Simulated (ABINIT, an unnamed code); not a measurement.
# Cs2LiGaF6 (P-3m1): G0W0 on several meshes in ABINIT

How does the mesh move the gap of Cs2LiGaF6 (P-3m1)?

Program: ABINIT 10.8.3. Level of theory: LDA and many-body steps on it, plane waves. Results are calculated unless marked as measured.

## (1) Starting point

Symmetry: P-3m1, No. 164, trigonal system. Conventional cell: a = 6.249 Å, b = 6.249 Å, c = 5.086 Å, α = 90.00°, β = 90.00°, γ = 120.00°. Nearest to Cs lie 12 F at 3.14 to 3.33 Å. Nearest to Li lie 6 F at 2.01 Å. Ga has 6 F at 1.93 Å nearest. Nearest to F lie 1 Ga at 1.93 Å and 1 Li at 2.01 Å and 4 Cs at 3.14 to 3.33 Å. Farther neighbours and most contacts between anions are not listed.

As a file:

```cif
data_structure
_symmetry_space_group_name_H-M 'P-3m1'
_symmetry_Int_Tables_number 164
_cell_length_a 6.2490
_cell_length_b 6.2490
_cell_length_c 5.0860
_cell_angle_alpha 90.000
_cell_angle_beta 90.000
_cell_angle_gamma 120.000
_cell_volume 172.00
loop_
_atom_site_label
_atom_site_type_symbol
_atom_site_symmetry_multiplicity
_atom_site_Wyckoff_symbol
_atom_site_fract_x
_atom_site_fract_y
_atom_site_fract_z
_atom_site_occupancy
Cs1 Cs 2 d 0.33333 0.66667 0.26990 1
Li1 Li 1 b 0.00000 0.00000 0.50000 1
Ga1 Ga 1 a 0.00000 0.00000 0.00000 1
F1 F 6 i 0.13900 0.27800 0.76180 1
```

The cell and positions come from the Crystallography Open Database and are kept as given unless a step says otherwise. Spin-orbit coupling is left out unless a step names it.

## (2) Empty states on the mesh, 3×3×2 mesh, 340 bands

This step: ABINIT 10.8.3; DFT, LDA, plane waves, norm-conserving pseudopotentials.

The sums over transitions need many empty states on a uniform mesh; this step solves for them.

The input, run.abi:

```
acell 3*1.0 Angstrom
rprim 
  6.248999999972 0.000000000007 0.000000000000
  -3.124499999992 5.411792748221 0.000000000000
  0.000000000000 0.000000000000 5.086000000000
ntypat 4
znucl 55 3 31 9
natom 10
typat 1 1 2 3 4 4 4 4 4 4
xred 
  0.333333333333 0.666666666667 0.269900000000
  0.666666666667 0.333333333333 0.730100000000
  0.000000000000 0.000000000000 0.500000000000
  0.000000000000 0.000000000000 0.000000000000
  0.139000000000 0.278000000000 0.761800000000
  0.722000000000 0.861000000000 0.761800000000
  0.139000000000 0.861000000000 0.761800000000
  0.278000000000 0.139000000000 0.238200000000
  0.861000000000 0.722000000000 0.238200000000
  0.861000000000 0.139000000000 0.238200000000
pp_dirpath "pseudos"
pseudos "Cs.upf, Li.upf, Ga.upf, F.upf"
ecut 45
ngkpt 3 3 2
nshiftk 1
shiftk 0 0 0
kptopt 1
chksymbreak 0
iscf -2
irdden 1
istwfk *1
nband 340
nbdbuf 30
tolwfr 1e-09
nstep 60
prtvol 0
indata_prefix "in"
outdata_prefix "out"
tmpdata_prefix "tmp"
```

Launch:

```
> OMP_NUM_THREADS=1 mpirun -n 4 abinit run.abi > log
```

Numbers of over 12 decimals in the logs are rounded to 6 here.

What it wrote:

```text
.Version 10.8.3 of ABINIT. v10.8.2 released Aug 2026.

 Symmetries : space group P-3 m 1 (#164); Bravais hP (primitive hexag.)
[... echo of the input left out ...]
== DATASET  1 ==================================================================
-   mpi_nproc: 4, omp_nthreads: 1 (-1 if OMP is not activated)

--- !DatasetInfo
iteration_state: {dtset: 1, }
dimensions: {natom: 10, nkpt: 6, mband: 340, nsppol: 1, nspinor: 1, nspden: 1, mpw: 16782, }
cutoff_energies: {ecut:  45.0, pawecutdg:  -1.0, }
[...]
2.81895    2.81895    2.83304    2.83306    2.84896    2.84896    2.84905    2.85025
   2.87240    2.87242    2.88174    2.88180    2.88995    2.89399    2.89758    2.89765
   2.90004    2.91622    2.94106    2.94462
 prteigrs : prtvol=0 or 1, do not print more k-points.

== END DATASET(S) ==============================================================
================================================================================

 -outvars: echo values of variables after computation  --------
            nband         340
             nkpt           6
          spgroup         164
 [... the other variables as echoed above ...]

 Calculation completed.
```

Elapsed: 13 min, on 4 MPI ranks of Intel Xeon Platinum 8488C (Sapphire Rapids), shared host; peak memory 1.1 GiB; 53 min of CPU time.

Numbers from this step:

```
gap                                                           : 5.993 eV
k of the valence top                                          : 0, 0, 0
k of the conduction bottom                                    : 0, 0, 0
least direct gap                                              : 5.993 eV
k points computed                                             : 6
lowest point of the top converged band, above the valence top : 72.4171 eV
```

On this mesh the gap is 5.993 eV.

The density comes from a self-consistent run that is not shown.

## (3) Screening, 3×3×2 mesh, 151 bands, screening to 141.5 eV

The RPA dielectric matrix is built and inverted for each q.

This step: RPA screening on LDA, plane waves, norm-conserving pseudopotentials.

Edit run.abi of step 2 so:

```diff
@@ -28,10 +28,11 @@
 chksymbreak 0
-iscf -2
-irdden 1
 istwfk *1
-nband 340
-nbdbuf 30
-tolwfr 1e-09
-nstep 60
-prtvol 0
+occopt 1
+irdwfk 1
+optdriver 3
+nband 151
+ecuteps 5.2
+inclvkb 2
+awtr 1
+symchi 1
 indata_prefix "in"
```

What it wrote:

```text
.Version 10.8.3 of ABINIT. v10.8.2 released Aug 2026.

 Symmetries : space group P-3 m 1 (#164); Bravais hP (primitive hexag.)
[... echo of the input left out ...]
== DATASET  1 ==================================================================
-   mpi_nproc: 4, omp_nthreads: 1 (-1 if OMP is not activated)

--- !DatasetInfo
iteration_state: {dtset: 1, }
dimensions: {natom: 10, nkpt: 6, mband: 151, nsppol: 1, nspinor: 1, nspden: 1, mpw: 16782, }
cutoff_energies: {ecut:  45.0, pawecutdg:  -1.0, }
electrons: {nelect:   8.40000000E+01, charge:   0.00000000E+00, occopt:   1.00000000E+00, tsmear:   1.00000000E-02, }

 SCREENING: Calculation of the susceptibility and dielectric matrices

 Based on a program developped by R.W. Godby, V. Olevano, G. Onida, and L. Reining.
 Incorporated in ABINIT by V. Olevano, G.-M. Rignanese, and M. Torrent.
.Using double precision arithmetic ; gwpc =  8

[... cell and pseudopotentials left out ...]
--------------------------------------------------------------------------------

 ==== K-mesh for the wavefunctions ====
 Number of points in the irreducible wedge :     6
[... list of points left out ...]
 Together with 12 symmetry operations and time-reversal symmetry
 yields    18 points in the full Brillouin Zone.

 ==== Q-mesh for the screening function ====
 Number of points in the irreducible wedge :     6
[... list of points left out ...]
 Together with 12 symmetry operations and time-reversal symmetry
 yields    18 points in the full Brillouin Zone.

 setmesh: FFT mesh size selected  =    45x   45x   40
          total number of points  =        81000

 vcoul_init : cutoff-mode = AUXILIARY_FUNCTION
 q-points for optical limit:   1
     1)      0.000010    0.000020    0.000030

- screening: taking advantage of time-reversal symmetry
- Maximum band index for partially occupied states nbvw = 42
- Remaining bands to be divided among processors   nbcw = 109
- Number of bands treated by each node ~27

 Number of electrons calculated from density =   84.0000; Expected =   84.0000
 average of density, n =  0.072369
 r_s =    1.4886
 omega_plasma =   25.9497 [eV]

 calculating chi0 at frequencies [eV] :
  1    0.000000E+00    0.000000E+00
  2    0.000000E+00    2.594973E+01

--------------------------------------------------------------------------------
  q-point number  1        q = ( 0.000000, 0.000000, 0.000000) [r.l.u.]
--------------------------------------------------------------------------------
[... chi0 elements left out ...]
 For q-point:  0.000010 0.000020 0.000030
  dielectric constant =   2.1900
  dielectric constant without local fields =   2.4625

  Average fulfillment of the sum rule on Im[epsilon] for q-point    1 :     35.05  [%]
[... wings left out ...]
  q-point number  2        q = ( 0.333333, 0.000000, 0.000000) [r.l.u.]
--------------------------------------------------------------------------------
[... chi0 elements left out ...]
  Average fulfillment of the sum rule on Im[epsilon] for q-point    2 :     41.78  [%]

 [... 4 further q-points ...]
```

Run time: 4.6 min. Hardware: 4 MPI ranks; peak memory 4.2 GiB.

Numbers from this step:

| Item | Value |
| --- | --- |
| ε∞ with local fields, on this mesh, along the program's q direction | 2.19 |
| the same without local fields | 2.462 |
| plasma frequency | 25.95 eV |
| plane waves in the screening matrix | 645 |

Local fields lower ε∞ by 11 %. On a Γ-centred mesh this coarse the value itself is usually too large, while a short band sum pulls it down.

## (4) 3×3×2

The self-energy is evaluated for the states that the input lists, and the levels follow from it, in one-shot runs by the linearised quasiparticle equation.

This step: G0W0 on LDA, plane waves, norm-conserving pseudopotentials.

Edit run.abi of step 3 so:

```diff
@@ -31,8 +31,15 @@
 irdwfk 1
-optdriver 3
+optdriver 4
 nband 151
+gwcalctyp 0
+ecutsigx 45
+symsigma 1
+nkptgw 1
+kptgw 
+  0.0000000000 0.0000000000 0.0000000000
+bdgw 
+  40 44
 ecuteps 5.2
-inclvkb 2
-awtr 1
-symchi 1
+irdscr 1
+ppmodel 1
 indata_prefix "in"
```

What it wrote:

```text
.Version 10.8.3 of ABINIT. v10.8.2 released Aug 2026.

 Symmetries : space group P-3 m 1 (#164); Bravais hP (primitive hexag.)
[... echo of the input left out ...]
== DATASET  1 ==================================================================
-   mpi_nproc: 4, omp_nthreads: 1 (-1 if OMP is not activated)

--- !DatasetInfo
iteration_state: {dtset: 1, }
dimensions: {natom: 10, nkpt: 6, mband: 151, nsppol: 1, nspinor: 1, nspden: 1, mpw: 16782, }
cutoff_energies: {ecut:  45.0, pawecutdg:  -1.0, }
electrons: {nelect:   8.40000000E+01, charge:   0.00000000E+00, occopt:   1.00000000E+00, tsmear:   1.00000000E-02, }

 SIGMA: Calculation of the GW corrections

 Based on a program developped by R.W. Godby, V. Olevano, G. Onida, and L. Reining.
 Incorporated in ABINIT by V. Olevano, G.-M. Rignanese, and M. Torrent.
.Using double precision arithmetic ; gwpc =  8

[... cell and pseudopotentials left out ...]
--------------------------------------------------------------------------------

 ==== K-mesh for the wavefunctions ====
 Number of points in the irreducible wedge :     6
[... list of points left out ...]
 Together with 12 symmetry operations and time-reversal symmetry
 yields    18 points in the full Brillouin Zone.

 ==== Q-mesh for screening function ====
 Number of points in the irreducible wedge :     6
[... list of points left out ...]
 Together with 12 symmetry operations and time-reversal symmetry
 yields    18 points in the full Brillouin Zone.

 vcoul_init : cutoff-mode = AUXILIARY_FUNCTION
 q-points for optical limit:   1
     1)      0.000010    0.000020    0.000030
 setmesh: FFT mesh size selected  =    64x   64x   60
          total number of points  =       245760

 Number of electrons calculated from density =   84.0000; Expected =   84.0000
 average of density, n =  0.072369
 r_s =    1.4886
 omega_plasma =   25.9497 [eV]

 === KS Band Gaps ===
  >>>> For spin  1
   Minimum direct gap =   5.9934 [eV], located at k-point      :   0.0000  0.0000  0.0000
   Fundamental gap    =   5.9934 [eV], Top of valence bands at :   0.0000  0.0000  0.0000
                                       Bottom of conduction at :   0.0000  0.0000  0.0000
 SIGMA fundamental parameters:
 PLASMON POLE MODEL  1
 number of plane-waves for SigmaX                16679
 number of plane-waves for SigmaC and W            645
 number of plane-waves for wavefunctions         16679
 number of bands                                   151
 number of independent spin polarizations            1
 number of spinorial components                      1
 number of k-points in IBZ                           6
 number of q-points in IBZ                           6
 number of symmetry operations                      12
 number of k-points in BZ                           18
 number of q-points in BZ                           18
 number of frequencies for dSigma/dE                 9
 frequency step for dSigma/dE [eV]                0.25
 number of omega for Sigma on real axis              0
 max omega for Sigma on real axis  [eV]           0.00
 zcut for avoiding poles [eV]                     0.10

 EPSILON^-1 parameters (SCR file):
 dimension of the eps^-1 matrix on file            645
 dimension of the eps^-1 matrix used               645
 number of plane-waves for wavefunctions         16679
 number of bands                                   151
 number of q-points in IBZ                           6
 number of frequencies                               2
 number of real frequencies                          1
 number of imag frequencies                          1

 matrix elements of self-energy operator (all in [eV])

 Perturbative Calculation

--- !SelfEnergy_ee
iteration_state: {dtset: 1, }
kpoint     : [   0.000,    0.000,    0.000, ]
spin       : 1
KS_gap     :    5.993
QP_gap     :   10.077
Delta_QP_KS:    4.083
data: !SigmaeeData |
     Band     E0 <VxcDFT>   SigX SigC(E0)      Z dSigC/dE  Sig(E)    E-E0       E
       40  -0.751 -22.267 -30.024   5.464   0.798  -0.253 -24.097  -1.830  -2.581
       41  -0.751 -22.267 -30.024   5.464   0.798  -0.253 -24.097  -1.830  -2.581
       42  -0.612 -22.365 -30.250   5.604   0.795  -0.257 -24.180  -1.814  -2.426
       43   5.381 -12.794  -7.850  -2.352   0.876  -0.142 -10.525   2.269   7.650
       44   7.752  -8.880  -4.161  -2.580   0.887  -0.128  -6.983   1.896   9.648

== END DATASET(S) ==============================================================
================================================================================

 -outvars: echo values of variables after computation  --------
           etotal      0.0000000000E+00
            nband         151
             nkpt           6
          spgroup         164
 [... the other variables as echoed above ...]

 Calculation completed.
```

Wall time 25 s (4 MPI ranks); peak memory 2.5 GiB; 98 s of CPU time.

Numbers from this step:

```
G0W0 gap on the points computed              : 10.08 eV
starting gap on the mesh                     : 5.993 eV
k of the valence top                         : 0, 0, 0
k of the conduction bottom                   : 0, 0, 0
Z at the valence top                         : 0.795
Z at the conduction bottom                   : 0.876
least direct G0W0 gap on the computed points : 10.08 eV
```

The gap on the mesh goes from 5.99 eV to 10.08 eV, a correction of +4.08 eV.

## (5) Empty states on the mesh, 3×3×4 mesh, 165 bands

This step: DFT, LDA, plane waves, norm-conserving pseudopotentials.

Edit run.abi of step 4 so:

```diff
@@ -23,3 +23,3 @@
 ecut 45
-ngkpt 3 3 2
+ngkpt 3 3 4
 nshiftk 1
@@ -28,18 +28,10 @@
 chksymbreak 0
+iscf -2
+irdden 1
 istwfk *1
-occopt 1
-irdwfk 1
-optdriver 4
-nband 151
-gwcalctyp 0
-ecutsigx 45
-symsigma 1
-nkptgw 1
-kptgw 
-  0.0000000000 0.0000000000 0.0000000000
-bdgw 
-  40 44
-ecuteps 5.2
-irdscr 1
-ppmodel 1
+nband 165
+nbdbuf 14
+tolwfr 1e-09
+nstep 60
+prtvol 0
 indata_prefix "in"
```

What it wrote:

```text
.Version 10.8.3 of ABINIT. v10.8.2 released Aug 2026.

 Symmetries : space group P-3 m 1 (#164); Bravais hP (primitive hexag.)
[... echo of the input left out ...]
== DATASET  1 ==================================================================
-   mpi_nproc: 4, omp_nthreads: 1 (-1 if OMP is not activated)

--- !DatasetInfo
iteration_state: {dtset: 1, }
dimensions: {natom: 10, nkpt: 10, mband: 165, nsppol: 1, nspinor: 1, nspden: 1, mpw: 16782, }
cutoff_energies: {ecut:  45.0, pawecutdg:  -1.0, }
[...]
1.42130    1.42597    1.42597    1.43126    1.43368    1.43368    1.44602    1.44792
   1.44893    1.44893    1.48215    1.48790    1.48790    1.49549    1.49549    1.49679
   1.49871    1.49871    1.52723    1.52728    1.54823
 prteigrs : prtvol=0 or 1, do not print more k-points.

== END DATASET(S) ==============================================================
================================================================================

 -outvars: echo values of variables after computation  --------
            nband         165
             nkpt          10
          spgroup         164
 [... the other variables as echoed above ...]

 Calculation completed.
```

Run time: 6.5 min. Hardware: 4 MPI ranks; peak memory 0.88 GiB.

This step gave:

```
gap                                                           : 5.993 eV
k of the valence top                                          : 0, 0, 0
k of the conduction bottom                                    : 0, 0, 0
least direct gap                                              : 5.993 eV
k points computed                                             : 10
lowest point of the top converged band, above the valence top : 39.68 eV
```

On this mesh the gap is 5.993 eV.

## (6) Screening, 3×3×4 mesh, 151 bands, screening to 141.5 eV

This step: RPA screening on LDA, plane waves, norm-conserving pseudopotentials.

Edit run.abi of step 5 so:

```diff
@@ -28,10 +28,11 @@
 chksymbreak 0
-iscf -2
-irdden 1
 istwfk *1
-nband 165
-nbdbuf 14
-tolwfr 1e-09
-nstep 60
-prtvol 0
+occopt 1
+irdwfk 1
+optdriver 3
+nband 151
+ecuteps 5.2
+inclvkb 2
+awtr 1
+symchi 1
 indata_prefix "in"
```

What it wrote:

```text
.Version 10.8.3 of ABINIT. v10.8.2 released Aug 2026.

 Symmetries : space group P-3 m 1 (#164); Bravais hP (primitive hexag.)
[... echo of the input left out ...]
== DATASET  1 ==================================================================
-   mpi_nproc: 4, omp_nthreads: 1 (-1 if OMP is not activated)

--- !DatasetInfo
iteration_state: {dtset: 1, }
dimensions: {natom: 10, nkpt: 10, mband: 151, nsppol: 1, nspinor: 1, nspden: 1, mpw: 16782, }
cutoff_energies: {ecut:  45.0, pawecutdg:  -1.0, }
electrons: {nelect:   8.40000000E+01, charge:   0.00000000E+00, occopt:   1.00000000E+00, tsmear:   1.00000000E-02, }

 SCREENING: Calculation of the susceptibility and dielectric matrices

 Based on a program developped by R.W. Godby, V. Olevano, G. Onida, and L. Reining.
 Incorporated in ABINIT by V. Olevano, G.-M. Rignanese, and M. Torrent.
.Using double precision arithmetic ; gwpc =  8

[... cell and pseudopotentials left out ...]
--------------------------------------------------------------------------------

 ==== K-mesh for the wavefunctions ====
 Number of points in the irreducible wedge :    10
[... list of points left out ...]
 Together with 12 symmetry operations and time-reversal symmetry
 yields    36 points in the full Brillouin Zone.

 ==== Q-mesh for the screening function ====
 Number of points in the irreducible wedge :    10
[... list of points left out ...]
 Together with 12 symmetry operations and time-reversal symmetry
 yields    36 points in the full Brillouin Zone.

 setmesh: FFT mesh size selected  =    45x   45x   40
          total number of points  =        81000

 vcoul_init : cutoff-mode = AUXILIARY_FUNCTION
 q-points for optical limit:   1
     1)      0.000010    0.000020    0.000030

- screening: taking advantage of time-reversal symmetry
- Maximum band index for partially occupied states nbvw = 42
- Remaining bands to be divided among processors   nbcw = 109
- Number of bands treated by each node ~27

 Number of electrons calculated from density =   84.0000; Expected =   84.0000
 average of density, n =  0.072369
 r_s =    1.4886
 omega_plasma =   25.9497 [eV]

 calculating chi0 at frequencies [eV] :
  1    0.000000E+00    0.000000E+00
  2    0.000000E+00    2.594973E+01

--------------------------------------------------------------------------------
  q-point number  1        q = ( 0.000000, 0.000000, 0.000000) [r.l.u.]
--------------------------------------------------------------------------------
[... chi0 elements left out ...]
 For q-point:  0.000010 0.000020 0.000030
  dielectric constant =   2.1861
  dielectric constant without local fields =   2.4585

  Average fulfillment of the sum rule on Im[epsilon] for q-point    1 :     35.04  [%]
[... wings left out ...]
  q-point number  2        q = ( 0.333333, 0.000000, 0.000000) [r.l.u.]
--------------------------------------------------------------------------------
[... chi0 elements left out ...]
  Average fulfillment of the sum rule on Im[epsilon] for q-point    2 :     41.78  [%]

 [... 8 further q-points ...]
```

Wall time 11 min (4 MPI ranks); peak memory 5.8 GiB.

Numbers from this step:

```
ε∞ with local fields, on this mesh, along the program's q direction : 2.186
the same without local fields                                       : 2.458
plasma frequency                                                    : 25.95 eV
plane waves in the screening matrix                                 : 645
```

[end of part 1 of 2]

[Paths, hosts, dates, memory and timing lines, banners, echoed tables and standing remarks are left out of the program output.]

[Logs are printed without paths, hosts, clocks, repeated set-up lines and the standing remarks that a program may print on its own settings, such as how far it seeks lower states.]

[Runs of the session that timed out or met a known fault of the program may be left out.]

[Hosts, paths, dates, database ids (printed as entryN), source tags and the programs' standing remarks are cut or masked in the printed files.]

[G0W0 gaps are taken among the corrected bands and points alone; a level outside them can change the order at an edge.]

[Where the unnamed code stands beside ABINIT at settings called matched, ABINIT's density can come from a denser mesh and the files from another edition; pairs whose starting gaps differed by over 0.03 eV were left out, so agreement reads better than it is.]
